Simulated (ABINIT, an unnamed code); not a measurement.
# CsPbBr3 (Pm-3m): G0W0 with ABINIT, start to end, part 2 of 3

Aim: the G0W0 gap of CsPbBr3 (Pm-3m) on PBE, step by step.

ABINIT 10.8.3; PBE and many-body steps on it, plane waves. Known limits of the many-body steps: not at the basis limit; no spin-orbit coupling; coarse k mesh.

So far. Step 2 (Ground state): The gap is direct, at (0.500, 0.500, 0.500).

## Step 3: Bands along the symmetry lines

Level of this step: DFT, PBE, plane waves, norm-conserving pseudopotentials (ABINIT).

Levels along a band path, at the cheap level, show where the edges lie and whether the meshes to come will hold them.

Contents of run.abi:

```
acell 3*1.0 Angstrom
rprim 
  5.948630820000 0.000000000000 0.000000000000
  0.000000000000 5.948630820000 0.000000000000
  0.000000000000 0.000000000000 5.948630820000
ntypat 3
znucl 55 82 35
natom 5
typat 1 2 3 3 3
xred 
  0.000000000000 0.000000000000 0.000000000000
  0.500000000000 0.500000000000 0.500000000000
  0.500000000000 0.500000000000 0.000000000000
  0.500000000000 0.000000000000 0.500000000000
  0.000000000000 0.500000000000 0.500000000000
pp_dirpath "pseudos"
pseudos "Cs.upf, Pb.upf, Br.upf"
ecut 34
iscf -2
irdden 1
kptopt 0
nkpt 26
kpt 
  0.00000000 0.00000000 0.00000000
  0.00000000 0.12500000 0.00000000
  0.00000000 0.25000000 0.00000000
  0.00000000 0.37500000 0.00000000
  0.00000000 0.50000000 0.00000000
  0.12500000 0.50000000 0.00000000
  0.25000000 0.50000000 0.00000000
  0.37500000 0.50000000 0.00000000
  0.50000000 0.50000000 0.00000000
  0.37500000 0.37500000 0.00000000
  0.25000000 0.25000000 0.00000000
  0.12500000 0.12500000 0.00000000
  0.00000000 0.00000000 0.00000000
  0.12500000 0.12500000 0.12500000
  0.25000000 0.25000000 0.25000000
  0.37500000 0.37500000 0.37500000
  0.50000000 0.50000000 0.50000000
  0.37500000 0.50000000 0.37500000
  0.25000000 0.50000000 0.25000000
  0.12500000 0.50000000 0.12500000
  0.00000000 0.50000000 0.00000000
  0.50000000 0.50000000 0.50000000
  0.50000000 0.50000000 0.37500000
  0.50000000 0.50000000 0.25000000
  0.50000000 0.50000000 0.12500000
  0.50000000 0.50000000 0.00000000
istwfk *1
nband 48
nbdbuf 2
tolwfr 1e-08
nstep 40
prtwf 0
prtvol 0
indata_prefix "in"
outdata_prefix "out"
tmpdata_prefix "tmp"
```

Command:

```console
$ OMP_NUM_THREADS=1 mpirun -n 4 abinit run.abi > log
```

Numbers of over 12 decimals in the logs are rounded to 6 here.

The log of the run:

```text
.Version 10.8.3 of ABINIT. v10.8.2 released Aug 2026.

 Symmetries : space group Pm -3 m (#221); Bravais cP (primitive cubic)
[... echo of the input left out ...]
== DATASET  1 ==================================================================
-   mpi_nproc: 4, omp_nthreads: 1 (-1 if OMP is not activated)

--- !DatasetInfo
iteration_state: {dtset: 1, }
dimensions: {natom: 5, nkpt: 26, mband: 48, nsppol: 1, nspinor: 1, nspden: 1, mpw: 13512, }
cutoff_energies: {ecut:  34.0, pawecutdg:  -1.0, }
electrons: {nelect:   8.20000000E+01, charge:   0.00000000E+00, occopt:   1.00000000E+00, tsmear:   1.00000000E-02, }

 Real(R)+Recip(G) space primitive vectors, cartesian coordinates (Bohr,Bohr^-1):
 R(1)= 11.2412831  0.0000000  0.0000000  G(1)=  0.0889578  0.0000000  0.0000000
 R(2)=  0.0000000 11.2412831  0.0000000  G(2)=  0.0000000  0.0889578  0.0000000
 R(3)=  0.0000000  0.0000000 11.2412831  G(3)=  0.0000000  0.0000000  0.0889578
 Unit cell volume ucvol=  1.4205210E+03 bohr^3
 Angles (23,13,12)=  9.00000000E+01  9.00000000E+01  9.00000000E+01 degrees

 getcut: wavevector=  0.0000  0.0000  0.0000  ngfft=  60  60  60
         ecut(hartree)=     34.000   => boxcut(ratio)=   2.03344

--- Pseudopotential description ------------------------------------------------
- Cs Generated using ONCVPSP code by D. R. Hamann
- 55.00000   9.00000  171031                  znucl, zion, pspdat
12 -101130 3 -1 2414                          pspcod,pspxc,lmax,lloc,mmax
     nproj     2     2     2     2
  pspatm : epsatm=   22.81663564
         --- l  ekb(1:nproj) -->
             0    6.176104    0.756334
             1    6.263084    0.786397
             2    3.737592    0.906929
[...]
pspatm: atomic psp has been read  and splines computed

- Pb Generated using ONCVPSP code by D. R. Hamann
- 82.00000  22.00000  220131                  znucl, zion, pspdat
12 -101130 3 -1 1692                          pspcod,pspxc,lmax,lloc,mmax
     nproj     2     2     2     1
  pspatm : epsatm=   27.21822286
         --- l  ekb(1:nproj) -->
[...]
3    9.337611
 pspatm: atomic psp has been read  and splines computed

- Br Generated using ONCVPSP code by D. R. Hamann
- 35.00000  17.00000  171031                  znucl, zion, pspdat
12 -101130 2 -1 1098                          pspcod,pspxc,lmax,lloc,mmax
     nproj     2     2     2     0
  pspatm : epsatm=   32.00824270
         --- l  ekb(1:nproj) -->
[...]
pspatm: atomic psp has been read  and splines computed

--------------------------------------------------------------------------------

================================================================================
 prteigrs : about to open file out_EIG
 Non-SCF case, kpt    1 (  0.00000  0.00000  0.00000), residuals and eigenvalues=
  9.70E-09  4.19E-09  6.14E-09  8.38E-09  1.32E-09  2.52E-09  5.04E-09  1.26E-09
[...]
Non-SCF case, kpt   25 (  0.50000  0.50000  0.12500), residuals and eigenvalues=
[...]
Non-SCF case, kpt   26 (  0.50000  0.50000  0.00000), residuals and eigenvalues=
[...]
-9.2962E-03 -9.2962E-03 -7.5966E-03  1.4453E-02  4.4269E-02  1.4865E-01
  1.4865E-01  2.4812E-01  2.6408E-01  2.7734E-01  2.8272E-01  2.9754E-01

--- !ResultsGS
iteration_state: {dtset: 1, }
comment   : Summary of ground state results
lattice_vectors:
- [ 11.2412831,   0.0000000,   0.0000000, ]
- [  0.0000000,  11.2412831,   0.0000000, ]
- [  0.0000000,   0.0000000,  11.2412831, ]
lattice_lengths: [  11.24128,   11.24128,   11.24128, ]
lattice_angles: [ 90.000,  90.000,  90.000, ] # degrees, (23, 13, 12)
lattice_volume:   1.4205210E+03
convergence: {deltae:  0.000E+00, res2:  0.000E+00, residm:  9.997E-09, diffor:  0.000E+00, }
etotal    :  -6.39528861E+02
entropy   :   0.00000000E+00
fermie    :   6.77689292E-02
cartesian_stress_tensor: null
pressure_GPa: null
xred      :
- [  0.0000E+00,   0.0000E+00,   0.0000E+00, Cs]
- [  5.0000E-01,   5.0000E-01,   5.0000E-01, Pb]
- [  5.0000E-01,   5.0000E-01,   0.0000E+00, Br]
- [  5.0000E-01,   0.0000E+00,   5.0000E-01, Br]
- [  0.0000E+00,   5.0000E-01,   5.0000E-01, Br]
cartesian_forces: null
force_length_stats: {min: null, max: null, mean: null, }

 Integrated electronic density in atomic spheres:
 ------------------------------------------------
 Atom  Sphere_radius  Integrated_density
[...]
================================================================================

 ----iterations are completed or convergence reached----

 Mean square residual over all n,k,spin=   63.241E-10; max=  99.969E-10
 reduced coordinates (array xred) for    5 atoms
[...]
0.500000000000      0.000000000000      0.500000000000
       0.000000000000      0.500000000000      0.500000000000

 cartesian coordinates (angstrom) at end:
    1      0.000000     0.000000     0.000000
    2      2.974315     2.974315     2.974315
    3      2.974315     2.974315     0.000000
    4      2.974315     0.000000     2.974315
    5      0.000000     2.974315     2.974315
 length scales=  1.889726125908  1.889726125908  1.889726125908 bohr
              =  1.000000000000  1.000000000000  1.000000000000 angstroms
 prteigrs : about to open file out_EIG
 Eigenvalues (hartree) for nkpt=  26  k points:
 kpt#   1, nband= 48, wtk=  1.00000, kpt=  0.0000  0.0000  0.0000 (reduced coord)
[...]
kpt#   2, nband= 48, wtk=  1.00000, kpt=  0.0000  0.1250  0.0000 (reduced coord)
[...]
kpt#   3, nband= 48, wtk=  1.00000, kpt=  0.0000  0.2500  0.0000 (reduced coord)
[...]
kpt#  25, nband= 48, wtk=  1.00000, kpt=  0.5000  0.5000  0.1250 (reduced coord)
[...]
kpt#  26, nband= 48, wtk=  1.00000, kpt=  0.5000  0.5000  0.0000 (reduced coord)
[...]
-0.07035   -0.03290   -0.01218   -0.01218   -0.00930   -0.00930   -0.00760    0.01445
   0.04427    0.14865    0.14865    0.24812    0.26408    0.27734    0.28272    0.29754

== END DATASET(S) ==============================================================
================================================================================

 -outvars: echo values of variables after computation  --------
            nband          48
             nkpt          26
          spgroup         221
 [... the other variables as echoed above ...]

 Calculation completed.
```

This step gave:

| Property | Result |
| --- | --- |
| gap | 1.690 eV |
| k of the valence top | 0.5, 0.5, 0.5 |
| k of the conduction bottom | 0.5, 0.5, 0.5 |
| least direct gap | 1.690 eV |

The gap is 1.690 eV, as in the run before at this level.

Electronic bands along the path, in eV, zero at the top of the highest filled band:

| point | band 38 | band 39 | band 40 | band 41 | band 42 | band 43 | band 44 | band 45 |
| --- | --- | --- | --- | --- | --- | --- | --- | --- |
| Γ | -1.89 | -1.79 | -1.79 | -1.79 | 3.19 | 4.35 | 4.35 | 5.09 |
| halfway | -1.95 | -1.85 | -1.85 | -1.79 | 3.72 | 4.32 | 4.72 | 4.77 |
| X | -2.01 | -1.89 | -1.89 | -1.30 | 2.65 | 4.60 | 5.22 | 5.31 |
| halfway | -1.99 | -1.92 | -1.65 | -1.15 | 2.43 | 3.83 | 5.03 | 5.07 |
| M | -2.10 | -2.05 | -1.45 | -0.64 | 2.20 | 2.20 | 4.91 | 5.34 |
| halfway | -1.93 | -1.89 | -1.72 | -1.68 | 3.89 | 3.98 | 4.41 | 5.03 |
| Γ | -1.89 | -1.79 | -1.79 | -1.79 | 3.19 | 4.35 | 4.35 | 5.09 |
| halfway | -1.77 | -1.70 | -1.70 | -1.68 | 3.73 | 3.73 | 3.75 | 4.66 |
| R | -1.44 | -1.44 | -1.44 | 0.00 | 1.69 | 1.69 | 1.69 | 4.69 |
| halfway | -1.75 | -1.70 | -1.60 | -1.04 | 2.19 | 3.54 | 3.61 | 4.98 |
| X | -2.01 | -1.89 | -1.89 | -1.30 | 2.65 | 4.60 | 5.22 | 5.31 |
| jump to R | -1.44 | -1.44 | -1.44 | 0.00 | 1.69 | 1.69 | 1.69 | 4.69 |
| halfway | -1.69 | -1.69 | -1.45 | -0.51 | 1.95 | 1.95 | 3.37 | 5.09 |
| M | -2.10 | -2.05 | -1.45 | -0.64 | 2.20 | 2.20 | 4.91 | 5.34 |

## Step 4: Empty states on the mesh, 2×2×2 mesh, 582 bands

The sums over transitions need many empty states on a uniform mesh; this step solves for them.

Contents of run.abi:

```
acell 3*1.0 Angstrom
rprim 
  5.948630820000 0.000000000000 0.000000000000
  0.000000000000 5.948630820000 0.000000000000
  0.000000000000 0.000000000000 5.948630820000
ntypat 3
znucl 55 82 35
natom 5
typat 1 2 3 3 3
xred 
  0.000000000000 0.000000000000 0.000000000000
  0.500000000000 0.500000000000 0.500000000000
  0.500000000000 0.500000000000 0.000000000000
  0.500000000000 0.000000000000 0.500000000000
  0.000000000000 0.500000000000 0.500000000000
pp_dirpath "pseudos"
pseudos "Cs.upf, Pb.upf, Br.upf"
ecut 34
ngkpt 2 2 2
nshiftk 1
shiftk 0 0 0
kptopt 1
chksymbreak 0
iscf -2
irdden 1
istwfk *1
nband 582
nbdbuf 52
tolwfr 1e-09
nstep 60
prtvol 0
indata_prefix "in"
outdata_prefix "out"
tmpdata_prefix "tmp"
```

The log of the run:

```text
.Version 10.8.3 of ABINIT. v10.8.2 released Aug 2026.

 Symmetries : space group Pm -3 m (#221); Bravais cP (primitive cubic)
[... echo of the input left out ...]
== DATASET  1 ==================================================================
-   mpi_nproc: 4, omp_nthreads: 1 (-1 if OMP is not activated)

--- !DatasetInfo
iteration_state: {dtset: 1, }
dimensions: {natom: 5, nkpt: 4, mband: 582, nsppol: 1, nspinor: 1, nspden: 1, mpw: 13512, }
cutoff_energies: {ecut:  34.0, pawecutdg:  -1.0, }
electrons: {nelect:   8.20000000E+01, charge:   0.00000000E+00, occopt:   1.00000000E+00, tsmear:   1.00000000E-02, }

 Real(R)+Recip(G) space primitive vectors, cartesian coordinates (Bohr,Bohr^-1):
 R(1)= 11.2412831  0.0000000  0.0000000  G(1)=  0.0889578  0.0000000  0.0000000
 R(2)=  0.0000000 11.2412831  0.0000000  G(2)=  0.0000000  0.0889578  0.0000000
 R(3)=  0.0000000  0.0000000 11.2412831  G(3)=  0.0000000  0.0000000  0.0889578
 Unit cell volume ucvol=  1.4205210E+03 bohr^3
 Angles (23,13,12)=  9.00000000E+01  9.00000000E+01  9.00000000E+01 degrees

 getcut: wavevector=  0.0000  0.0000  0.0000  ngfft=  60  60  60
         ecut(hartree)=     34.000   => boxcut(ratio)=   2.03344

--- Pseudopotential description ------------------------------------------------
- Cs Generated using ONCVPSP code by D. R. Hamann
- 55.00000   9.00000  171031                  znucl, zion, pspdat
12 -101130 3 -1 2414                          pspcod,pspxc,lmax,lloc,mmax
     nproj     2     2     2     2
  pspatm : epsatm=   22.81663564
         --- l  ekb(1:nproj) -->
             0    6.176104    0.756334
             1    6.263084    0.786397
             2    3.737592    0.906929
[...]
pspatm: atomic psp has been read  and splines computed

- Pb Generated using ONCVPSP code by D. R. Hamann
- 82.00000  22.00000  220131                  znucl, zion, pspdat
12 -101130 3 -1 1692                          pspcod,pspxc,lmax,lloc,mmax
     nproj     2     2     2     1
  pspatm : epsatm=   27.21822286
         --- l  ekb(1:nproj) -->
[...]
3    9.337611
 pspatm: atomic psp has been read  and splines computed

- Br Generated using ONCVPSP code by D. R. Hamann
- 35.00000  17.00000  171031                  znucl, zion, pspdat
12 -101130 2 -1 1098                          pspcod,pspxc,lmax,lloc,mmax
     nproj     2     2     2     0
  pspatm : epsatm=   32.00824270
         --- l  ekb(1:nproj) -->
[...]
pspatm: atomic psp has been read  and splines computed

--------------------------------------------------------------------------------

================================================================================
 prteigrs : about to open file out_EIG
 Non-SCF case, kpt    1 (  0.00000  0.00000  0.00000), residuals and eigenvalues=
  3.01E-10  4.08E-10  4.96E-10  5.17E-10  1.33E-10  1.35E-10  1.57E-10  2.13E-10
  1.18E-10  1.63E-10  1.41E-10  1.45E-10  1.60E-10  1.87E-10  1.27E-10  1.90E-10
  1.74E-10  1.72E-10  1.70E-10  5.05E-10  4.81E-10  4.11E-10  2.09E-10  3.27E-10
[...]
8.75E-04  2.62E-04  4.61E-04  6.76E-04  7.09E-04  9.35E-04
 -5.0603E+00 -2.9177E+00 -2.9177E+00 -2.9177E+00 -2.1445E+00 -2.1445E+00
 -2.1445E+00 -2.1430E+00 -2.1430E+00 -2.1430E+00 -2.1430E+00 -2.1430E+00
[...]
3.8733E+00  3.8837E+00  3.8865E+00  3.8905E+00  3.8938E+00  3.8980E+00
 prteigrs : prtvol=0 or 1, do not print more k-points.

--- !ResultsGS
iteration_state: {dtset: 1, }
comment   : Summary of ground state results
lattice_vectors:
- [ 11.2412831,   0.0000000,   0.0000000, ]
- [  0.0000000,  11.2412831,   0.0000000, ]
- [  0.0000000,   0.0000000,  11.2412831, ]
lattice_lengths: [  11.24128,   11.24128,   11.24128, ]
lattice_angles: [ 90.000,  90.000,  90.000, ] # degrees, (23, 13, 12)
lattice_volume:   1.4205210E+03
convergence: {deltae:  0.000E+00, res2:  0.000E+00, residm:  9.928E-10, diffor:  0.000E+00, }
etotal    :  -6.39528861E+02
entropy   :   0.00000000E+00
fermie    :   6.77689292E-02
cartesian_stress_tensor: null
pressure_GPa: null
xred      :
- [  0.0000E+00,   0.0000E+00,   0.0000E+00, Cs]
- [  5.0000E-01,   5.0000E-01,   5.0000E-01, Pb]
- [  5.0000E-01,   5.0000E-01,   0.0000E+00, Br]
- [  5.0000E-01,   0.0000E+00,   5.0000E-01, Br]
- [  0.0000E+00,   5.0000E-01,   5.0000E-01, Br]
cartesian_forces: null
force_length_stats: {min: null, max: null, mean: null, }

 Integrated electronic density in atomic spheres:
 ------------------------------------------------
 Atom  Sphere_radius  Integrated_density
[...]
================================================================================

 ----iterations are completed or convergence reached----

 Mean square residual over all n,k,spin=   35.223E-11; max=  99.278E-11
 reduced coordinates (array xred) for    5 atoms
[...]
0.500000000000      0.000000000000      0.500000000000
       0.000000000000      0.500000000000      0.500000000000

 cartesian coordinates (angstrom) at end:
    1      0.000000     0.000000     0.000000
    2      2.974315     2.974315     2.974315
    3      2.974315     2.974315     0.000000
    4      2.974315     0.000000     2.974315
    5      0.000000     2.974315     2.974315
 length scales=  1.889726125908  1.889726125908  1.889726125908 bohr
              =  1.000000000000  1.000000000000  1.000000000000 angstroms
 prteigrs : about to open file out_EIG
 Eigenvalues (hartree) for nkpt=   4  k points:
 kpt#   1, nband=582, wtk=  0.12500, kpt=  0.0000  0.0000  0.0000 (reduced coord)
[...]
3.80792    3.80793    3.81860    3.82515    3.82528    3.83447    3.83450    3.83461
   3.84252    3.84266    3.85097    3.85123    3.85234    3.86150    3.86771    3.86950
   3.87329    3.88369    3.88654    3.89051    3.89384    3.89798
 prteigrs : prtvol=0 or 1, do not print more k-points.

== END DATASET(S) ==============================================================
================================================================================

 -outvars: echo values of variables after computation  --------
            nband         582
             nkpt           4
          spgroup         221
 [... the other variables as echoed above ...]

 Calculation completed.
```

Numbers from this step:

```
gap                                                           : 1.690 eV
k of the valence top                                          : 0.5, 0.5, 0.5
k of the conduction bottom                                    : 0.5, 0.5, 0.5
least direct gap                                              : 1.690 eV
k points computed                                             : 4
lowest point of the top converged band, above the valence top : 95.5675 eV
```

On this mesh the gap is 1.690 eV.

## Step 5: Screening, 2×2×2 mesh, 530 bands, screening to 217.7 eV

The RPA dielectric matrix is built and inverted for each q.

This step: RPA screening on PBE, plane waves, norm-conserving pseudopotentials.

run.abi: that of step 4 with these lines changed.

```diff
@@ -23,10 +23,11 @@
 chksymbreak 0
-iscf -2
-irdden 1
 istwfk *1
-nband 582
-nbdbuf 52
-tolwfr 1e-09
-nstep 60
-prtvol 0
+occopt 1
+irdwfk 1
+optdriver 3
+nband 530
+ecuteps 8
+inclvkb 2
+awtr 1
+symchi 1
 indata_prefix "in"
```

The log of the run:

```text
.Version 10.8.3 of ABINIT. v10.8.2 released Aug 2026.

 Symmetries : space group Pm -3 m (#221); Bravais cP (primitive cubic)
[... echo of the input left out ...]
== DATASET  1 ==================================================================
-   mpi_nproc: 4, omp_nthreads: 1 (-1 if OMP is not activated)

--- !DatasetInfo
iteration_state: {dtset: 1, }
dimensions: {natom: 5, nkpt: 4, mband: 530, nsppol: 1, nspinor: 1, nspden: 1, mpw: 13512, }
cutoff_energies: {ecut:  34.0, pawecutdg:  -1.0, }
electrons: {nelect:   8.20000000E+01, charge:   0.00000000E+00, occopt:   1.00000000E+00, tsmear:   1.00000000E-02, }

 SCREENING: Calculation of the susceptibility and dielectric matrices

 Based on a program developped by R.W. Godby, V. Olevano, G. Onida, and L. Reining.
 Incorporated in ABINIT by V. Olevano, G.-M. Rignanese, and M. Torrent.
.Using double precision arithmetic ; gwpc =  8

[... cell and pseudopotentials left out ...]
--------------------------------------------------------------------------------

 ==== K-mesh for the wavefunctions ====
 Number of points in the irreducible wedge :     4
[... list of points left out ...]
 Together with 48 symmetry operations and time-reversal symmetry
 yields     8 points in the full Brillouin Zone.

 ==== Q-mesh for the screening function ====
 Number of points in the irreducible wedge :     4
[... list of points left out ...]
 Together with 48 symmetry operations and time-reversal symmetry
 yields     8 points in the full Brillouin Zone.

 setmesh: FFT mesh size selected  =    45x   45x   45
          total number of points  =        91125

 vcoul_init : cutoff-mode = AUXILIARY_FUNCTION
 q-points for optical limit:   1
     1)      0.000010    0.000020    0.000030

- screening: taking advantage of time-reversal symmetry
- Maximum band index for partially occupied states nbvw = 41
- Remaining bands to be divided among processors   nbcw = 489
- Number of bands treated by each node ~122

 Number of electrons calculated from density =   82.0000; Expected =   82.0000
 average of density, n =  0.057725
 r_s =    1.6051
 omega_plasma =   23.1760 [eV]

 calculating chi0 at frequencies [eV] :
  1    0.000000E+00    0.000000E+00
  2    0.000000E+00    2.317601E+01

--------------------------------------------------------------------------------
  q-point number  1        q = ( 0.000000, 0.000000, 0.000000) [r.l.u.]
--------------------------------------------------------------------------------
[... chi0 elements left out ...]
 For q-point:  0.000010 0.000020 0.000030
  dielectric constant =   9.1066
  dielectric constant without local fields =  10.3138

  Average fulfillment of the sum rule on Im[epsilon] for q-point    1 :     77.99  [%]
[... wings left out ...]
  q-point number  2        q = ( 0.500000, 0.000000, 0.000000) [r.l.u.]
--------------------------------------------------------------------------------
[... chi0 elements left out ...]
  Average fulfillment of the sum rule on Im[epsilon] for q-point    2 :     82.12  [%]

 [... 2 further q-points ...]
```

This step gave:

```yaml
eps_infinity_with_local_fields_on_this_mesh_along_the_program_s_q_direction: 9.107
the_same_without_local_fields: 10.31
plasma_frequency: 23.18 eV
plane_waves_in_the_screening_matrix: 1551
```

Local fields lower ε∞ by 12 %. On a Γ-centred mesh this coarse the value itself is usually too large, while a short band sum pulls it down.

(Part 2 of 3 ends here.)

[Paths, hosts, dates, memory and timing lines, banners, echoed tables and standing remarks are left out of the program output.]

[Logs are printed without paths, hosts, clocks, repeated set-up lines and the standing remarks that a program may print on its own settings, such as how far it seeks lower states.]

[Runs of the session that timed out or met a known fault of the program may be left out.]

[Hosts, paths, dates, database ids (printed as entryN), source tags and the programs' standing remarks are cut or masked in the printed files.]

[G0W0 gaps are taken among the corrected bands and points alone; a level outside them can change the order at an edge.]

[Where the unnamed code stands beside ABINIT at settings called matched, ABINIT's density can come from a denser mesh and the files from another edition; pairs whose starting gaps differed by over 0.03 eV were left out, so agreement reads better than it is.]
